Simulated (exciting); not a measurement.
# Electron–core-hole interaction in the S K spectrum of SnS2 (Berndtite-2T)

Wanted: the near-edge spectrum and the bound core excitons at the S K edge of SnS2 (Berndtite-2T).

Calculated with exciting sodium; X-ray absorption, core-level Bethe-Salpeter equation, exchange and statically screened direct term, Tamm-Dancoff, all-electron LAPW+lo PBEsol.

This is a report of a sequence of runs, with most program output left out.

The database entry behind the starting cell differs from later determinations by our own check (c about 0.5 % short), so it need not match the best structure at ambient conditions.

**1. The structure**

The structure is trigonal, space group P-3m1 (No. 164). The conventional cell has a = 3.639 Å, b = 3.639 Å, c = 5.868 Å, α = 90.00°, β = 90.00°, γ = 120.00°. Nearest to Sn lie 6 S at 2.56 Å. Nearest to S lie 3 Sn at 2.56 Å. Farther neighbours and most contacts between anions are not listed.

Coordinates:

```cif
data_structure
_symmetry_space_group_name_H-M 'P 1'
_symmetry_Int_Tables_number 1
_cell_length_a 3.6390
_cell_length_b 3.6390
_cell_length_c 5.8680
_cell_angle_alpha 90.000
_cell_angle_beta 90.000
_cell_angle_gamma 120.000
_cell_volume 67.30
loop_
_atom_site_label
_atom_site_type_symbol
_atom_site_fract_x
_atom_site_fract_y
_atom_site_fract_z
_atom_site_occupancy
Sn1 Sn 0.00000 0.00000 0.00000 1
S2 S 0.66667 0.33333 0.75000 1
S3 S 0.33333 0.66667 0.25000 1
```

Differences between curves are given as r.m.s. difference over r.m.s. height.

**2. The self-consistent potential**

The species files are the program's own, with muffin-tin radii set in the input.

The input, input.xml:

```
<input>
  <title>SnS2</title>
  <structure speciespath="." autormt="false" epslat="1.0e-5">
    <crystal>
      <basevect>6.8767133663 0.0000000000 0.0000000000</basevect>
      <basevect>-3.4383566831 5.9554084698 0.0000000000</basevect>
      <basevect>0.0000000000 0.0000000000 11.0889128973</basevect>
    </crystal>
    <species speciesfile="Sn.xml" rmt="2.300">
      <atom coord="0.0000000000 0.0000000000 0.0000000000"/>
    </species>
    <species speciesfile="S.xml" rmt="2.300">
      <atom coord="0.6666666667 0.3333333333 0.7500000000"/>
      <atom coord="0.3333333333 0.6666666667 0.2500000000"/>
    </species>
  </structure>
  <groundstate do="fromscratch" xctype="GGA_PBE_SOL" ngridk="5 5 2" rgkmax="7" gmaxvr="14" nempty="8" swidth="0.001" maxscl="100" epsengy="1e-5"/>
</input>
```

Started as:

```bash
> OMP_NUM_THREADS=1 mpirun -n 2 exciting
```

Run time: 28 s. Hardware: 2 MPI ranks of Arm Neoverse V1, shared host.

The warnings file holds hints only, no warning.

The mesh shows a gap of 1.57 eV. Core levels (Dirac, from the valence top):

```csv
atom,level,energy (eV)
S,1s1/2,-2394.3
S,2s1/2,-204.1
S,2p1/2,-150.0
S,2p3/2,-148.8
```

**3. A richer basis for the empty states**

Each species file gets more local orbitals, built from u and its energy derivative at 0.15 Ha and u at 0.9 Ha.

input.xml is that of step 2.

The input, SPECIES.xml, added lines:

```
<lo l="L">  <!-- L = 0, 1, 2 -->
  <wf matchingOrder="0" trialEnergy="0.1500" searchE="false"/>
  <wf matchingOrder="1" trialEnergy="0.1500" searchE="false"/>
  <wf matchingOrder="0" trialEnergy="0.9000" searchE="false"/>
</lo>
```

Started as:

```bash
> OMP_NUM_THREADS=1 mpirun -n 2 exciting
```

It took 24 s on 2 MPI ranks.

Against the first ground state the total energy moves by -8 meV an atom and the gap by 0.00 eV.

**4. Screening, kernels and BSE for S atom 2**

The absorber has nearest neighbours 3 Sn at 2.56 Å (site symmetry 3m).

Changes to input.xml since step 3:

```diff
@@ -16,3 +16,20 @@
   </structure>
-  <groundstate do="fromscratch" xctype="GGA_PBE_SOL" ngridk="5 5 2" rgkmax="7" gmaxvr="14" nempty="8" swidth="0.001" maxscl="100" epsengy="1e-5"/>
+  <groundstate do="skip" xctype="GGA_PBE_SOL" ngridk="5 5 2" rgkmax="7" gmaxvr="14" nempty="8" swidth="0.001" maxscl="100" epsengy="1e-5"/>
+  <xs xstype="BSE" ngridk="5 5 2" ngridq="5 5 2" vkloff="0.097 0.273 0.493" rgkmax="7" nempty="29" gqmax="3" lmaxapwwf="5" lmaxemat="2" broad="0.01654" tevout="true">
+    <energywindow intv="87.604 89.221" points="439"/>
+    <screening screentype="full" nempty="50"/>
+    <BSE xas="true" xasspecies="2" xasatom="1" xasedge="K" bsetype="singlet" nstlxas="1 25"/>
+    <qpointset>
+      <qpoint>0 0 0</qpoint>
+    </qpointset>
+    <plan>
+      <doonly task="xsgeneigvec"/>
+      <doonly task="writepmatxs"/>
+      <doonly task="scrgeneigvec"/>
+      <doonly task="scrwritepmat"/>
+      <doonly task="screen"/>
+      <doonly task="scrcoulint"/>
+      <doonly task="exccoulint"/>
+    </plan>
+  </xs>
 </input>
```

The input, input.xml for the last start (plan only):

```
  <plan>
    <doonly task="bse"/>
  </plan>
```

Started as:

```bash
> OMP_NUM_THREADS=1 mpirun -n 2 exciting
> OMP_NUM_THREADS=2 exciting
```

Run time: 14 min. Hardware: 2 MPI ranks.

Wall time by task: xsgeneigvec 6.2 s, writepmatxs 8.1 s, scrgeneigvec 5.2 s, scrwritepmat 2.9 s, screen 95 s, scrcoulint 3 min, exccoulint 8.6 min, bse 15 s.

The S K spectrum of S atom 2 (energy from the Kohn–Sham onset, core level to the lowest empty state found on the meshes used, 2395.63 eV; the shifted mesh sets it, since it comes nearer the band minimum than the ground-state mesh; Im ε scaled to the maximum of the singlet run; cut below the end of the band set):

| E (eV) | isotropic | ε ⊥ c | ε ∥ c |
| --- | --- | --- | --- |
| -4.5 | 0.02 | 0.02 | 0.02 |
| -4.0 | 0.03 | 0.03 | 0.02 |
| -3.5 | 0.03 | 0.04 | 0.03 |
| -3.0 | 0.05 | 0.05 | 0.03 |
| -2.5 | 0.06 | 0.07 | 0.04 |
| -2.0 | 0.10 | 0.11 | 0.06 |
| -1.5 | 0.17 | 0.20 | 0.10 |
| -1.0 | 0.38 | 0.47 | 0.19 |
| -0.5 | 0.90 | 1.13 | 0.46 |
| 0.0 | 0.90 | 1.02 | 0.67 |
| 0.5 | 0.71 | 0.71 | 0.71 |
| 1.0 | 0.45 | 0.43 | 0.50 |
| 1.5 | 0.29 | 0.27 | 0.34 |
| 2.0 | 0.32 | 0.25 | 0.46 |
| 2.5 | 0.50 | 0.38 | 0.74 |
| 3.0 | 0.68 | 0.73 | 0.56 |
| 3.5 | 0.78 | 0.91 | 0.52 |
| 4.0 | 0.68 | 0.72 | 0.60 |
| 4.5 | 0.56 | 0.54 | 0.60 |
| 5.0 | 0.42 | 0.41 | 0.43 |
| 5.5 | 0.30 | 0.31 | 0.29 |
| 6.0 | 0.22 | 0.23 | 0.21 |
| 6.5 | 0.24 | 0.24 | 0.23 |
| 7.0 | 0.32 | 0.33 | 0.30 |
| 7.5 | 0.40 | 0.39 | 0.41 |
| 8.0 | 0.45 | 0.42 | 0.52 |
| 8.5 | 0.37 | 0.34 | 0.41 |
| 9.0 | 0.32 | 0.31 | 0.33 |
| 9.5 | 0.29 | 0.29 | 0.29 |
| 10.0 | 0.25 | 0.25 | 0.24 |
| 10.5 | 0.23 | 0.23 | 0.23 |
| 11.0 | 0.22 | 0.21 | 0.25 |
| 11.5 | 0.23 | 0.19 | 0.30 |
| 12.0 | 0.23 | 0.19 | 0.32 |
| 12.5 | 0.22 | 0.19 | 0.29 |
| 13.0 | 0.20 | 0.18 | 0.23 |
| 13.5 | 0.22 | 0.22 | 0.22 |
| 14.0 | 0.25 | 0.27 | 0.21 |
| 14.5 | 0.27 | 0.30 | 0.19 |
| 15.0 | 0.26 | 0.29 | 0.21 |
| 15.5 | 0.26 | 0.26 | 0.26 |
| 16.0 | 0.27 | 0.26 | 0.28 |
| 16.5 | 0.27 | 0.28 | 0.26 |
| 17.0 | 0.28 | 0.28 | 0.26 |
| 17.5 | 0.26 | 0.26 | 0.25 |
| 18.0 | 0.25 | 0.26 | 0.25 |
| 18.5 | 0.22 | 0.22 | 0.22 |
| 19.0 | 0.21 | 0.21 | 0.21 |

Maxima (height): -0.3 eV (1.00), 3.3 eV (0.79), 7.9 eV (0.45) and 16.9 eV (0.28).

The Hamiltonian has 2500 rows. The lowest groups of eigenvalues and the brightest ones, on the scale above. Core spinors bring spin-forbidden partners, so dark means forbidden by spin or by symmetry, and the shifted mesh splits states that symmetry would keep together:

| energy (eV) | states within 10 meV | relative strength |
| --- | --- | --- |
| -0.495 | 2 | 0.90 |
| -0.384 | 2 | 1.00 |
| -0.273 | 2 | 0.62 |
| -0.192 | 2 | 0.046 |
| -0.077 | 2 | 0.17 |
| -0.047 | 2 | 0.10 |
| 0.182 | 2 | 0.29 |
| 0.297 | 2 | 0.28 |
| 2.427 | 2 | 0.51 |
| 3.286 | 2 | 0.36 |

**5. Independent particles**

Changes to input.xml since step 4:

```diff
@@ -20,3 +20,3 @@
     <screening screentype="full" nempty="50"/>
-    <BSE xas="true" xasspecies="2" xasatom="1" xasedge="K" bsetype="singlet" nstlxas="1 25"/>
+    <BSE xas="true" xasspecies="2" xasatom="1" xasedge="K" bsetype="IP" nstlxas="1 25"/>
     <qpointset>
@@ -25,9 +25,3 @@
     <plan>
-      <doonly task="xsgeneigvec"/>
-      <doonly task="writepmatxs"/>
-      <doonly task="scrgeneigvec"/>
-      <doonly task="scrwritepmat"/>
-      <doonly task="screen"/>
-      <doonly task="scrcoulint"/>
-      <doonly task="exccoulint"/>
+      <doonly task="bse"/>
     </plan>
```

Started as:

```bash
> OMP_NUM_THREADS=2 exciting
```

The job ended after 3 s (2 threads).

Maxima (height): 1.1 eV (0.61), 5.0 eV (0.80), 8.6 eV (0.46), 17.4 eV (0.34) and 18.4 eV (0.36). The spectrum differs from the singlet run by 59 % r.m.s. Moving the earlier curve by +1.2 eV leaves 29 %. The highest maximum lies at 5.0 eV (0.80), against -0.3 eV (1.00).

**6. Exchange alone**

Changes to input.xml since step 5:

```diff
@@ -20,3 +20,3 @@
     <screening screentype="full" nempty="50"/>
-    <BSE xas="true" xasspecies="2" xasatom="1" xasedge="K" bsetype="IP" nstlxas="1 25"/>
+    <BSE xas="true" xasspecies="2" xasatom="1" xasedge="K" bsetype="RPA" nstlxas="1 25"/>
     <qpointset>
```

Started as:

```bash
> OMP_NUM_THREADS=2 exciting
```

The job ended after 16 s (2 threads).

Maxima (height): 1.1 eV (0.61), 5.0 eV (0.80), 8.7 eV (0.46), 17.4 eV (0.34) and 18.4 eV (0.36). The spectrum is that of the independent-particle run within 1 %.

**7. Direct term alone**

Changes to input.xml since step 6:

```diff
@@ -20,3 +20,3 @@
     <screening screentype="full" nempty="50"/>
-    <BSE xas="true" xasspecies="2" xasatom="1" xasedge="K" bsetype="RPA" nstlxas="1 25"/>
+    <BSE xas="true" xasspecies="2" xasatom="1" xasedge="K" bsetype="triplet" nstlxas="1 25"/>
     <qpointset>
```

Started as:

```bash
> OMP_NUM_THREADS=2 exciting
```

Wall time 16 s (2 threads).

Maxima (height): -0.3 eV (1.00), 3.3 eV (0.79), 7.9 eV (0.45) and 16.9 eV (0.28). The spectrum is that of the singlet run within 1 %.

**8. A changed run**

In this try the input is made faulty on purpose, to show what that does.

Changes to input.xml since step 7:

```diff
@@ -17,6 +17,6 @@
   <groundstate do="skip" xctype="GGA_PBE_SOL" ngridk="5 5 2" rgkmax="7" gmaxvr="14" nempty="8" swidth="0.001" maxscl="100" epsengy="1e-5"/>
-  <xs xstype="BSE" ngridk="5 5 2" ngridq="5 5 2" vkloff="0.097 0.273 0.493" rgkmax="7" nempty="29" gqmax="3" lmaxapwwf="5" lmaxemat="2" broad="0.01654" tevout="true">
+  <xs xstype="BSE" ngridk="5 5 2" ngridq="5 5 2" vkloff="0.097 0.273 0.493" rgkmax="7" nempty="7" gqmax="3" lmaxapwwf="5" lmaxemat="2" broad="0.01654" tevout="true">
     <energywindow intv="87.604 89.221" points="439"/>
     <screening screentype="full" nempty="50"/>
-    <BSE xas="true" xasspecies="2" xasatom="1" xasedge="K" bsetype="triplet" nstlxas="1 25"/>
+    <BSE xas="true" xasspecies="2" xasatom="1" xasedge="K" bsetype="singlet" nstlxas="1 3"/>
     <qpointset>
@@ -25,3 +25,5 @@
     <plan>
-      <doonly task="bse"/>
+      <doonly task="writepmatxs"/>
+      <doonly task="scrcoulint"/>
+      <doonly task="exccoulint"/>
     </plan>
```

The input, input.xml for the last start (plan only):

```
  <plan>
    <doonly task="bse"/>
  </plan>
```

Started as:

```bash
> OMP_NUM_THREADS=1 mpirun -n 2 exciting
> OMP_NUM_THREADS=2 exciting
```

Elapsed: 2.5 min, on 2 MPI ranks.

Wall time by task: writepmatxs 6.2 s, scrcoulint 72 s, exccoulint 64 s, bse 1.1 s.

The input has a fault: far too few conduction bands in the BSE. The spectrum differs from the singlet run by 68 % r.m.s. The highest maximum lies at -0.3 eV (0.64), against -0.3 eV (1.00). The first bright state moves from -0.49 to -0.46 eV. Transitions to the missing bands are absent and can't mix into the lines that are left.

```csv
E (eV),first run,this run
-4.0,0.03,0.01
-3.0,0.05,0.03
-2.0,0.10,0.05
-1.0,0.38,0.21
0.0,0.90,0.61
1.0,0.45,0.31
2.0,0.32,0.15
3.0,0.68,0.26
4.0,0.68,0.25
5.0,0.42,0.09
6.0,0.22,0.03
7.0,0.32,0.01
8.0,0.45,0.01
9.0,0.32,0.01
10.0,0.25,0.00
11.0,0.22,0.00
12.0,0.23,0.00
13.0,0.20,0.00
14.0,0.25,0.00
15.0,0.26,0.00
16.0,0.27,0.00
17.0,0.28,0.00
18.0,0.25,0.00
19.0,0.21,0.00
```

**9. Coarser mesh**

Changed against the first singlet run: k mesh from 5×5×2 to 3×3×1.

Changes to input.xml since step 8:

```diff
@@ -17,6 +17,6 @@
   <groundstate do="skip" xctype="GGA_PBE_SOL" ngridk="5 5 2" rgkmax="7" gmaxvr="14" nempty="8" swidth="0.001" maxscl="100" epsengy="1e-5"/>
-  <xs xstype="BSE" ngridk="5 5 2" ngridq="5 5 2" vkloff="0.097 0.273 0.493" rgkmax="7" nempty="7" gqmax="3" lmaxapwwf="5" lmaxemat="2" broad="0.01654" tevout="true">
+  <xs xstype="BSE" ngridk="3 3 1" ngridq="3 3 1" vkloff="0.097 0.273 0.493" rgkmax="7" nempty="29" gqmax="3" lmaxapwwf="5" lmaxemat="2" broad="0.01654" tevout="true">
     <energywindow intv="87.604 89.221" points="439"/>
     <screening screentype="full" nempty="50"/>
-    <BSE xas="true" xasspecies="2" xasatom="1" xasedge="K" bsetype="singlet" nstlxas="1 3"/>
+    <BSE xas="true" xasspecies="2" xasatom="1" xasedge="K" bsetype="singlet" nstlxas="1 25"/>
     <qpointset>
@@ -25,3 +25,7 @@
     <plan>
+      <doonly task="xsgeneigvec"/>
       <doonly task="writepmatxs"/>
+      <doonly task="scrgeneigvec"/>
+      <doonly task="scrwritepmat"/>
+      <doonly task="screen"/>
       <doonly task="scrcoulint"/>
```

The input, input.xml for the last start (plan only):

```
  <plan>
    <doonly task="bse"/>
  </plan>
```

Run time: 2.4 min. Hardware: 2 MPI ranks.

These settings are cheaper. The spectrum differs from the singlet run by 15 % r.m.s. The highest maximum lies at 0.0 eV (0.97), against -0.3 eV (1.00). The first bright state moves from -0.49 to -0.66 eV. The lowest bare transition of this run lies at 0.14 eV, against 0.00. A coarse mesh samples few band energies, and it inflates the long-range part of the attraction.

```csv
E (eV),first run,this run
-4.0,0.03,0.03
-3.0,0.05,0.05
-2.0,0.10,0.10
-1.0,0.38,0.42
0.0,0.90,0.97
1.0,0.45,0.47
2.0,0.32,0.37
3.0,0.68,0.68
4.0,0.68,0.60
5.0,0.42,0.31
6.0,0.22,0.23
7.0,0.32,0.37
8.0,0.45,0.51
9.0,0.32,0.34
10.0,0.25,0.32
11.0,0.22,0.19
12.0,0.23,0.16
13.0,0.20,0.23
14.0,0.25,0.31
15.0,0.26,0.24
16.0,0.27,0.21
17.0,0.28,0.24
18.0,0.25,0.30
19.0,0.21,0.22
```

**10. From independent particles to the full kernel**

| level | curve passes 0.15 (eV) | highest maximum (eV) | its height |
| --- | --- | --- | --- |
| IP | -0.2 | 5.0 | 0.80 |
| RPA | -0.2 | 5.0 | 0.80 |
| direct only | -1.6 | -0.3 | 1.00 |
| singlet | -1.6 | -0.3 | 1.00 |

```
E (eV)    IP   RPA  direct only  singlet
  -4.0  0.01  0.01         0.03     0.03
  -3.0  0.02  0.02         0.05     0.05
  -2.0  0.03  0.03         0.10     0.10
  -1.0  0.06  0.06         0.38     0.38
   0.0  0.22  0.22         0.91     0.90
   1.0  0.59  0.58         0.45     0.45
   2.0  0.25  0.25         0.32     0.32
   3.0  0.24  0.24         0.68     0.68
   4.0  0.50  0.50         0.68     0.68
   5.0  0.79  0.79         0.42     0.42
   6.0  0.48  0.48         0.22     0.22
   7.0  0.24  0.24         0.32     0.32
   8.0  0.34  0.34         0.45     0.45
   9.0  0.43  0.43         0.32     0.32
  10.0  0.38  0.38         0.25     0.25
  11.0  0.30  0.30         0.22     0.22
  12.0  0.27  0.27         0.23     0.23
  13.0  0.26  0.26         0.20     0.20
  14.0  0.24  0.24         0.25     0.25
  15.0  0.30  0.30         0.26     0.26
  16.0  0.31  0.31         0.27     0.27
  17.0  0.33  0.33         0.28     0.28
  18.0  0.34  0.34         0.25     0.25
  19.0  0.32  0.32         0.21     0.21
```

**11. Results**

| Quantity | Value |
| --- | --- |
| absorber and edge | S K, atom 2 |
| surroundings | nearest neighbours 3 Sn at 2.56 Å (site symmetry 3m) |
| first bright state | -0.49 eV from the Kohn–Sham onset, on this mesh |
| highest maximum | -0.3 eV |
| cost of the BSE run | 14 min on 2 MPI ranks of Arm Neoverse V1, shared host; the last task ran on as many threads |

What this shows: Is a core exciton bound? Undecided on this mesh: the first bright state (over 5 % of the brightest) lies at -0.49 eV from the Kohn–Sham onset. Exchange alone changes the independent-particle spectrum by 0.1 % r.m.s. Leaving exchange out of the full kernel changes the spectrum by 0.1 % r.m.s. With 50 k points the binding energies are rough, and fine structure above the first lines is partly noise of the mesh. The kernel cutoff is low for a compact core orbital, so the effect of exchange is a lower bound. The zero comes from the shifted mesh, which comes near the band minimum without meeting it. The Kohn–Sham onset, 2396 eV, is no photon energy (tabulated edge of the element: 2472 eV): the scale needs a rigid shift. Bands and screening come from semilocal DFT, whose small gap overscreens. Vibrations and energy-dependent lifetimes are left out. The structure is a published determination, not relaxed.

[Logs are printed without paths, hosts, clocks, repeated set-up lines and the standing remarks that a program may print on its own settings, such as how far it seeks lower states.]

[Hosts, paths, dates, database ids (printed as entryN), source tags and the programs' standing remarks are cut or masked in the printed files.]
